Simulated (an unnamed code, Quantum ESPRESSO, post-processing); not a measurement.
# Work-function anisotropy of Au, part 2 of 2

Which face of Au holds its electrons most tightly, and does packing explain the order?

Quantum ESPRESSO 7.5; plane-wave DFT, PBE, GBRV ultrasoft pseudopotentials; geometry and cross-check by the unnamed code with PAW datasets.

So far. Step 11 (Electrostatic potential of (100)): On (100) the work function under LDA lies +0.42 eV from PBE's. Step 12 (Geometry from the unnamed code of (110)): The relaxation lowers the energy by 15 meV an atom. Held were the atoms numbered 3, 4 and 5; the forces quoted are those on the free ones.

**13. Ground state of (110), PBE**

Level of this step: plane-wave DFT, PBE, GBRV ultrasoft pseudopotentials (Quantum ESPRESSO 7.5).

110.pbe.in

```
&control
  prefix = '110.pbe'
  outdir = './out'
  pseudo_dir = './pseudo'
  calculation = 'scf'
  tprnfor = .true.
/
&system
  ibrav = 0
  nat = 7
  ntyp = 1
  ecutwfc = 40
  ecutrho = 200
  occupations = 'smearing'
  smearing = 'mv'
  degauss = 0.02
/
&electrons
  conv_thr = 1e-07
  mixing_beta = 0.4
  electron_maxstep = 120
  mixing_mode = 'local-TF'
/
ATOMIC_SPECIES
  Au  196.9666  au_pbe_v1.uspp.F.UPF
CELL_PARAMETERS angstrom
  4.08000000000000 0.00000000000000 0.00000000000000
  0.00000000000000 2.88499566720000 0.00000000000000
  0.00000000000000 0.00000000000000 24.65498700170000
ATOMIC_POSITIONS crystal
  Au  0.000000000000 -0.000000000000 0.321229130499
  Au  0.500000000000 0.500000000000 0.376123573777
  Au  0.000000000000 0.000000000000 0.441492654900
  Au  0.500000000000 0.500000000000 0.500000000000
  Au  0.000000000000 0.000000000000 0.558507345100
  Au  0.500000000000 0.500000000000 0.623876424811
  Au  -0.000000000000 0.000000000000 0.678770865242
K_POINTS automatic
  8 10 1 0 0 0
```

Run with:

```console
> OMP_NUM_THREADS=1 mpirun -n 4 pw.x -nk 4 -in 110.pbe.in > 110.pbe.out
```

Hardware: 4 MPI ranks of Intel Xeon 6975P-C (Granite Rapids), shared host.

Read from the output:

```
free energy  : -10950.0813 eV
Fermi energy : 3.443 eV
```

**14. Electrostatic potential of (110)**

110.pbe.pot.in

```
&inputpp
  prefix = '110.pbe'
  outdir = './out'
  filplot = '110.pbe.pot.dat'
  plot_num = 11
/
```

Run with:

```console
> OMP_NUM_THREADS=1 mpirun -n 4 pp.x -in 110.pbe.pot.in > 110.pbe.pot.out
```

Hardware: 4 MPI ranks.

Read from the output:

```
work function of the upper face                                       : 4.958 eV
slope of the potential above                                          : 1.14e-4 eV/Å
upper vacuum line continued to the top atoms, over the Fermi level    : 4.958 eV
work function of the lower face                                       : 4.958 eV
slope of the potential below                                          : -7.56e-5 eV/Å
lower vacuum line continued to the bottom atoms, over the Fermi level : 4.958 eV
```

The potential energy, planar mean oscillates, so the rows of the table below give means over windows of 1.48 Å about each position, cut where the curve ends. Its maxima inside the range that stand out by 2 % of the span (Å: eV): 9.4: -0.300, 10.8: -0.262, 12.3: -0.523, 13.8: -0.262, 15.3: -0.300. Its minima: 8.6: -2.98, 10.0: -2.21, 11.6: -3.05, 13.0: -3.05, 14.6: -2.21, 16.1: -2.98.

Electrostatic potential energy of an electron; zero at the Fermi level. Table of potential energy, planar mean by z; means over each step:

| z (Å) | potential energy, planar mean (eV) |
| --- | --- |
| 0.74 | 4.96 |
| 2.22 | 4.96 |
| 3.70 | 4.96 |
| 5.18 | 4.92 |
| 6.66 | 3.21 |
| 8.14 | -1.13 |
| 9.62 | -1.35 |
| 11.10 | -1.59 |
| 12.58 | -1.83 |
| 14.06 | -1.33 |
| 15.54 | -1.58 |
| 17.02 | 0.264 |
| 18.50 | 4.40 |
| 19.98 | 4.95 |
| 21.46 | 4.96 |
| 22.94 | 4.96 |
| 24.42 | 4.96 |

**15. Ground state of (110), LDA**

Level of this step: plane-wave DFT, LDA, GBRV ultrasoft pseudopotentials (Quantum ESPRESSO 7.5).

110.lda.in is the input of step 13 with these lines changed:

```diff
@@ -1,3 +1,3 @@
 &control
-  prefix = '110.pbe'
+  prefix = '110.lda'
   outdir = './out'
@@ -24,3 +24,3 @@
 ATOMIC_SPECIES
-  Au  196.9666  au_pbe_v1.uspp.F.UPF
+  Au  196.9666  au_lda_v1.uspp.F.UPF
 CELL_PARAMETERS angstrom
```

Run with:

```console
> OMP_NUM_THREADS=1 mpirun -n 4 pw.x -nk 4 -in 110.lda.in > 110.lda.out
```

Hardware: 4 MPI ranks.

Numbers from this step:

```
free energy  : -10942.2961 eV
Fermi energy : 3.035 eV
```

**16. Potential by pp.x of (110)**

110.lda.pot.in

```
&inputpp
  prefix = '110.lda'
  outdir = './out'
  filplot = '110.lda.pot.dat'
  plot_num = 11
/
```

Run with:

```console
> OMP_NUM_THREADS=1 mpirun -n 4 pp.x -in 110.lda.pot.in > 110.lda.pot.out
```

Numbers from this step:

| Quantity | Value |
| --- | --- |
| work function of the upper face | 5.364 eV |
| slope of the potential above | 6.66e-5 eV/Å |
| upper vacuum line continued to the top atoms, over the Fermi level | 5.364 eV |
| work function of the lower face | 5.364 eV |
| slope of the potential below | -4.43e-5 eV/Å |
| lower vacuum line continued to the bottom atoms, over the Fermi level | 5.364 eV |

On (110) the work function under LDA lies +0.41 eV from PBE's.

**17. The series side by side**

All levels:

| level | work function (eV) | unnamed code, PBE (eV) |
| --- | --- | --- |
| (111), PBE | 5.332 | 5.305 |
| (111), LDA | 5.747 | - |
| (100), PBE | 5.048 | 5.064 |
| (100), LDA | 5.472 | - |
| (110), PBE | 4.958 | 4.962 |
| (110), LDA | 5.364 | - |

**18. A check by hand**

For (111) under PBE, on the run's own zero: φ = 9.659 − (4.327) = 5.332 eV.

**19. Outcome**

```
work function of (111), PBE : 5.33 eV
work function of (111), LDA : 5.75 eV
work function of (100), PBE : 5.05 eV
work function of (100), LDA : 5.47 eV
work function of (110), PBE : 4.96 eV
work function of (110), LDA : 5.36 eV
```

What this shows: Under PBE the work functions are 5.33 eV on (111), 5.05 eV on (100) and 4.96 eV on (110). In order of packing, from 7.21 to 11.77 Å² an atom, the faces are (111), (100) and (110). The work function falls in the same order, as Smoluchowski's picture of charge smoothing over rough faces expects. LDA lies +0.41 to +0.42 eV from PBE on the same atoms, nearly a rigid shift. The top two spacings change by +6.8 and +4.4 % on (111), +3.8 and +5.2 % on (100) and -6.2 and +11.7 % on (110). The unnamed code, with Fermi-Dirac smearing and its own datasets, agrees within 0.03 eV under PBE. The slabs are thin and unreconstructed, at the tabulated lattice constant; thickness and mesh leave some 0.05 to 0.1 eV open. Spin-orbit coupling is left out; depending on the atoms that carry the levels of interest, it can split and shift them by tenths of an eV to an eV or more.

Comparison with the measured values:

| quantity | measured | PBE | LDA |
| --- | --- | --- | --- |
| work function of (111) (reconstructs in reality) (eV) | 5.33 | 5.33 (+0.00 eV) | 5.75 (+0.42 eV) |
| work function of (100) (reconstructs in reality) (eV) | 5.22 | 5.05 (-0.17 eV) | 5.47 (+0.25 eV) |
| work function of (110) (reconstructs in reality) (eV) | 5.16 | 4.96 (-0.20 eV) | 5.36 (+0.20 eV) |

Measured values from arxiv:1702.08515 (2017) and arxiv:1902.07811 (2019).

Verdict: The grades are ours: good and fair within 3 and 7 % for the work function of (111), 3 and 7 % for the work function of (100) and 3 and 7 % for the work function of (110). Other measurements of the same face can differ from the value quoted by 0.1 to 0.2 eV.

[Logs are printed without paths, hosts, clocks, repeated set-up lines and the standing remarks that a program may print on its own settings, such as how far it seeks lower states.]

[Hosts, paths, dates, database ids (printed as entryN), source tags and the programs' standing remarks are cut or masked in the printed files.]

[Maps of the electrostatic potential energy from the unnamed code leave out the sawtooth potential of an applied field or a dipole correction, so their vacuum need not be flat; planar profiles and work functions include it.]
